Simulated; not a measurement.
# MgF2 (P4_2/mnm): V_F-Lu_Mg, q = −1, part 2 of 2

One charge state (−1) of a complex in MgF2 (P4_2/mnm), run in a cell of 72 host atoms with 1 site emptied and Lu put on another atom's site.

Plane-wave PAW DFT, PBEsol; relaxation and single points of a defect supercell at fixed charge in a uniform background.

So far: Set-up; Relaxation, PBEsol.

## (2) Relaxation, PBEsol (continued)

Level of this step: plane-wave PAW DFT, PBEsol; relaxation of all atoms of a defect supercell at fixed charge in a uniform background; PAW set soft_1.

Step by step:

```tsv
step	energy less that of the first step (eV)	largest force component (eV/Å)
1	0.0000	4.3519
2	-1.6251	1.8454
3	-2.3523	0.2489
4	-2.3003	0.4628
5	-2.4385	0.1553
6	-2.4273	0.3533
7	-2.4499	0.0188
```

Relaxation steps 4, 6 were tried and not accepted.

The atoms that moved most (Å, from the sites as typed, ahead of the random displacement, the mean shift of all atoms taken out):

```tsv
atom	dx	dy	dz	length
Lu25	0.248	-0.250	0.001	0.352
F32	-0.061	0.145	0.128	0.203
F28	-0.144	0.060	-0.128	0.202
F70	0.135	-0.060	0.049	0.156
F9	0.060	-0.134	-0.050	0.155
F34	-0.084	0.000	0.108	0.136
F27	0.001	0.082	-0.106	0.134
Mg67	-0.053	0.096	-0.064	0.127
```

The largest force component ends at 0.0188 eV/Å, within the tolerance of 0.02 eV/Å. The energy fell by 2.45 eV, counted from the randomly displaced start.

The atoms nearest to the centre after the run:

```tsv
atom	distance (Å)
Lu25	0.641
F27	2.368
F34	2.369
F28	2.418
F32	2.427
Mg61	2.629
Mg67	2.632
F29	3.000
```

## (3) Single point on the relaxed structure

The relaxed structure is kept and the sampling changed to a 2×2×2 shifted mesh. This run also reports how far each state near the gap is spread, and the spin density at the nuclei.

The sampling is now a 2×2×2 shifted mesh.

File qm1_M1.point/input.yaml:

```yaml
crystal:
  checkpoint: "../qm1_M1.relax.run"
  host: checkpoint
total_charge: -1
basis:
  ecutwfc: 420
  xc_grid: 2
hamiltonian:
  xc: pbesol
  pseudopotentials: { kind: paw, paw: { folder: soft_1 }, xc_functional: pbe }
kpoints:
  mp_grid: { grid: [2, 2, 2], shift: [0.5, 0.5, 0.5] }
magnetization:
  spin_polarized: true
  initial_magnetization: 1
  spin_locking: { lock_magnetization: hard }
scf:
  occupations: { method: fermi_dirac, width: 0.01 }
  max_iter: 80
output:
  forces: true
  eigenvalues: true
  charged_corrections:
    epsilon: [2.03, 2.03, 2.06]
    static_epsilon: [5.73, 5.73, 4.84]
    defect_position: [0.325866, 0.674134, 0.5]
  eigenstates: { localisation: true }
  populations: true
  efg: {}
checkpoint:
  read: "../qm1_M1.relax.run"
  write: "../qm1_M1.point.run"
  compress: false
  write_wavefunctions: false
  write_every: 100000
```

Run with:

```sh
dft run input.yaml --threads 4 --pin off --max-ram 15073MiB --backend cpu --events-out ev --progress --plain --runs-dir out
```

Numbers of over 12 decimals in the logs are rounded to 6 here.

Log:

```text
[...]
crystal.checkpoint: the structure is that of <dir>, a `relax` run, at its step 7: its result, under pbesol at a charge of -1 e; 71 atoms read, 0 with a starting moment; crystal.structure_sha256 for this input is
Lu: projections on atomic orbitals take those of the free atom [Kr 4d10] 4f14 5s2 5p6 5d1 6s2, of charge +0.00 (hamiltonian.pseudopotentials.projection_atoms); the dataset's partial waves leave at most 4.6e-5 of an orbital's norm unspanned inside its sphere
Lu: output.efg is read without spin–orbit coupling, which moves field gradients at and beside such atoms by some per cent and up to a factor of two; PAW files take it under magnetization.noncollinear and magnetization.spin_orbit
[...]
Crystal: 71 atoms, lattice volume = 791.292 Å³
Basis set: ecut = 420 eV, 15483 PW (Γ), exchange–correlation on 128×128×128 points (8 copies of the dense FFT grid, shifted against one another)
Bands: 364, of which v1, the nominal top of the filled ones, is band 293 counted from 1 (292 counted from 0)
Symmetry: 1 space group operations
[...]
k-points: 4 of 8 (time reversal used)
[...]
Stability of the state it starts from, as read at its close in the collinear treatment: not read negative (Ritz values of 1 − χ₀K, real part plus size of imaginary part, from 0.97 to 1.2, by its mixing steps under no symmetry); [...]
Starting moments: Σ|m| = 1 μB on 71 of 71 sites; this step starts from the density that it was given
[...]
iter 1 solved again at ethr=4.06e-6 eV; its pass at ethr=3.10e-3 eV (dr2=2.38e-2 eV) is discarded
[...]
SCF iter   9: F=-96316.171669 eV  HF=-96316.171669 eV  |F-HF|=2.52e-8  |Δ(HF+E_count)|=   5.11e-8  Δρ=1.51e-6 (↑1.51e-6 ↓1.42e-6)  dr2=4.54e-8  dr2_m=4.10e-10  M=1.000 μB ∫|m|=1.045 μB  ethr=1.71e-11  ⟨swp⟩=9.1  Hψ=13860  notcnv=0
SCF 1 converged in 9 iterations: F = -96316.171669 eV  dr2 = 4.54e-8
[...]
SCF converged after 9 iterations
[...]
Magnetization: 1.0000 μB (293.0000 up, 292.0000 down)
Absolute magnetization: 1.0527 μB (∫|ρ↑−ρ↓|, with the PAW one-centre terms)
[...]
Per-site moments (μB) at R_I (Å): [(0.0011936, 0.805593), (0.00103906, 0.817471), (0.00108017, 0.820972), [... 68 left out ...]
Free energy (F): -96316.171669 eV
[...]
Internal energy: -96316.171623 eV  (E = F + TS)
E sigma→0 (E₀):  -96316.171646 eV
Entropy (-TS):   -0.000047 eV (-0.001 meV/atom)
Fermi energy:    10.014578 (↑ 10.015468, ↓ 9.112486) eV
[...]
--- Forces (eV/Å), atoms counted from 1 ---
  atom   1  Mg     0.01273424    -0.00216758    -0.01887029
  atom   2  Mg     0.01219326    -0.01345830    -0.00052797
  [... 9 atoms left out ...]
  atom  12  F      0.02008022     0.00715616    -0.03533710
  [... 6 atoms left out ...]
  atom  19  Mg     0.05950196    -0.02108207     0.04640611
  [... 5 atoms left out ...]
  atom  25  Lu     0.08104110    -0.07300377    -0.00781363
  [... 1 atom left out ...]
  atom  27  F      0.00037495     0.10992128    -0.04086475
  atom  28  F     -0.01847690    -0.03356288     0.03223007
  atom  29  F     -0.03401611     0.03443072     0.00071410
  [... 2 atoms left out ...]
  atom  32  F      0.03273717     0.01449080    -0.03409070
  [... 1 atom left out ...]
  atom  34  F     -0.10798217    -0.00268982     0.04134059
  [... 26 atoms left out ...]
  atom  61  Mg    -0.00591572     0.08079247     0.00012740
  [... 5 atoms left out ...]
  atom  67  Mg    -0.08120369     0.00352527     0.00084149
  [... 4 atoms left out ...]
  max |Σ_I F_I| component: 6.34e-5 eV/Å
--- PAW observables at the nuclei: V_zz in 10²¹ V/m², potentials from the cell's mean, atoms counted from 1 ---
  [... 22 lines on atoms farther from the defect left out ...]
  atom  12  F  V_zz =    -4.519968   η = 0.3091   by run symmetry: allowed
            electrostatic potential = -735.683896 V   contact ρ = 3115.126343 e/Å³   contact ρ_s (e/Å³): all electrons +0.076919, valence +0.081338
  [... 12 lines on atoms farther from the defect left out ...]
  atom  19  Mg V_zz =    +0.411515   η = 0.8876   by run symmetry: allowed
[...]
atom  25  Lu V_zz =   +27.768458   η = 0.3287   by run symmetry: allowed
[...]
atom  27  F  V_zz =    -4.899794   η = 0.6827   by run symmetry: allowed
[...]
atom  28  F  V_zz =    -5.300901   η = 0.6328   by run symmetry: allowed
[...]
atom  29  F  V_zz =    -4.619739   η = 0.1675   by run symmetry: allowed
[...]
atom  32  F  V_zz =    -5.298487   η = 0.6342   by run symmetry: allowed
[...]
atom  34  F  V_zz =    -4.894195   η = 0.6875   by run symmetry: allowed
[...]
atom  61  Mg V_zz =    -0.836603   η = 0.2004   by run symmetry: allowed
[...]
atom  67  Mg V_zz =    -0.834659   η = 0.1977   by run symmetry: allowed
[...]
F Makov-Payne    = n/a  (the rows are of the electrons' constant alone; dft place-levels tells what screens the charge)
[...]
--- Band table (eV; the first three rows and the last of 8) ---
[...]
[... further k-points left out ...]
--- Löwdin populations: 71 sites ---
  site symbol       q [e]    m [muB]
     0     Mg      8.3589     0.0116
     1     Mg      8.3565     0.0093
  [... 9 atoms left out ...]
    11      F      7.7661     0.0011
  [... 6 atoms left out ...]
    18     Mg      8.3737     0.0306
  [... 5 atoms left out ...]
    24     Lu     24.5211     0.4742
  [... 1 atom left out ...]
    26      F      7.6227     0.0044
    27      F      7.6358     0.0099
    28      F      7.6992     0.0020
  [... 2 atoms left out ...]
    31      F      7.6359     0.0099
  [... 1 atom left out ...]
    33      F      7.6225     0.0044
  [... 26 atoms left out ...]
    60     Mg      8.6521     0.0486
  [... 5 atoms left out ...]
    66     Mg      8.6522     0.0483
  [... 4 atoms left out ...]
  spilling = 0.004637 (of n_electrons = 585.000000)
```

Elapsed: 3.4 min, on 4 threads of Arm Neoverse V2, shared host; peak memory 5.5 GiB; 13 min of CPU time.

Under PBEsol at a 2×2×2 shifted mesh the largest force component on this structure is 0.11 eV/Å, so it isn't at rest in these settings.

From eigenstates.tsv, first k-point; energies on the run's zero. The participation number counts the atoms that a state is spread over, of 71; bands count from 0.

```tsv
spin	band	energy (eV)	occupation	participation	largest share on	share
down	286	3.034	1.00	1.1	Lu25	0.96
down	287	3.106	1.00	1.1	Lu25	0.96
down	288	3.167	1.00	1.1	Lu25	0.94
down	289	3.178	1.00	1.1	Lu25	0.94
down	290	3.186	1.00	1.1	Lu25	0.96
down	291	8.109	1.00	7.1	Lu25	0.23
down	292	10.103	0.00	57.6	Lu25	0.06
down	293	10.658	0.00	8.3	Lu25	0.31
down	294	10.864	0.00	5.6	Lu25	0.40
down	295	10.943	0.00	9.9	Lu25	0.29
down	296	11.289	0.00	16.6	Lu25	0.22
up	287	3.067	1.00	1.1	Lu25	0.96
up	288	3.122	1.00	1.1	Lu25	0.96
up	289	3.150	1.00	1.1	Lu25	0.96
up	290	3.167	1.00	1.2	Lu25	0.92
up	291	7.786	1.00	6.9	Lu25	0.24
up	292	9.880	1.00	11.6	Lu25	0.25
up	293	10.194	0.00	16.4	Lu25	0.21
up	294	10.630	0.00	6.6	Lu25	0.37
up	295	10.866	0.00	5.7	Lu25	0.40
up	296	11.169	0.00	27.5	Lu25	0.15
up	297	11.359	0.00	38.5	Lu25	0.10
```

Under PBEsol at the first k-point of a 2×2×2 shifted mesh, the highest filled state is spin up, spread over 12 of 71 atoms, and the lowest empty one, 0.22 eV above it, is spin down, spread over 58 of 71 atoms.

Valence electrons by atom (Löwdin), nearest atoms first, with the excess over far atoms of the same element, which can also hold differences between inequivalent host sites (the log counts sites from 0):

```tsv
atom	distance from the centre (Å)	electrons	excess
Lu25	0.64	24.521	-
F27	2.37	7.623	-0.156
F34	2.37	7.622	-0.157
F28	2.42	7.636	-0.143
F32	2.43	7.636	-0.143
Mg61	2.63	8.652	0.296
Mg67	2.63	8.652	0.296
F29	3.00	7.699	-0.080
```

The largest moments in the atoms' spheres: Lu25 0.11, Mg61 0.01, Mg67 0.01, F28 0.01, F32 0.01, F33 0.01 μB.

Isotropic hyperfine couplings from the contact spin densities (Fermi contact term with core polarisation, no dipolar part), the largest:

```tsv
atom	isotope	distance from the centre (Å)	contact spin density (e/Å³)	A (MHz)
F33	19F	3.32	0.789	492.1
F22	19F	3.31	0.786	489.8
F9	19F	3.54	0.310	193.5
F70	19F	3.55	0.309	192.4
F3	19F	5.51	0.202	126.0
F58	19F	5.52	0.202	125.8
F21	19F	4.89	0.184	114.5
F23	19F	4.89	0.184	114.5
F41	19F	4.69	0.173	107.7
F53	19F	4.69	0.173	107.7
```

From the caveats of place-levels on the PBEsol run of this state at a 2×2×2 shifted mesh, each cut to its opening words:

- charge −1 (1 μB): it parts from the run at its places by a charge that spreads by about 2.1 Å along one vector (1.6 Å or more is wide), by its potential at epsilon [2.03, 2.03, [...]
- charge −1 (1 μB): a band-filling correction moves a carrier to the host's band edge, which changes its energy by -0.874 eV
- charge −1 (1 μB): its alignment with the host at atomic sites is doubtful: the mean over the far sites moves by +0.0612 eV from their farther parts to their nearer, more than [...]
- charge −1 (1 μB): its displacements don't fall off away from the defect: farther atoms stand 0.021 Å off the host's places

## (4) What came out

```
charge                                                                 : −1
total moment                                                           : 1.00 μB, locked in the input
energy gained in the first finished relaxation of this state as set up : 2.45 eV, from the randomly displaced start
largest displacement from the ideal sites                              : 0.35 Å
atoms nearest to the centre                                            : Lu 0.64, F 2.37, F 2.37, F 2.42, F 2.43, Mg 2.63, Mg 2.63 Å
highest filled state at the first k-point                              : spin up, spread over 12 of 71 atoms
lowest empty state at the first k-point                                : 0.22 eV above it, spin down, spread over 58 of 71 atoms
```

In words: At charge −1 the cell relaxes by 2.45 eV from its start (a figure that depends in part on that start) in its first finished relaxation; after the last one (PBEsol) atoms stand up to 0.35 Å from the ideal sites; at the first k-point the highest filled state is spread over 12 of 71 atoms and the lowest empty one lies 0.22 eV above it. place-levels (PBEsol) holds charge −1 at 1 μB, and puts (0/−1) at 6.95 eV (with band filling) above the valence top, with a gap of 6.89 eV. The energy fell by 2.450 eV from the randomly displaced start; against the sites as typed, Lu25 ends farthest off, by 0.35 Å, once the mean shift is taken out. Against a neutral run at the same places, place-levels reads the difference in charge as wide (2.06 Å where it is widest against the cell, wide from 1.59 Å); the carrier so read can be that of either run. Under PBEsol at a 2×2×2 shifted mesh, the place-levels run that reads this state adds a band-filling term of -0.87 eV, which it does where it finds carriers beyond a band edge of the host. Under PBEsol the spin or a carrier reads as spread out; as far as it is, those hyperfine couplings shrink as the cell grows and aren't those of a centre alone. What this leaves open: PBEsol makes the gap too small and tends to spread out bound carriers; spin–orbit coupling, which can matter with heavy atoms, is left out; force components of up to 0.11 eV/Å remain in a run at the final settings.

[Logs are printed without paths, hosts, clocks, repeated set-up lines and the standing remarks that a program may print on its own settings, such as how far it seeks lower states.]

[Hosts, paths, dates, database ids (printed as entryN), source tags and the programs' standing remarks are cut or masked in the printed files.]

[A defect's name tells the site on which it was built; relaxed atoms can leave that site.]

[For some hosts the program warned that the k-mesh of the response run may be too coarse for force constants and the static dielectric constant; such warnings are not shown here.]
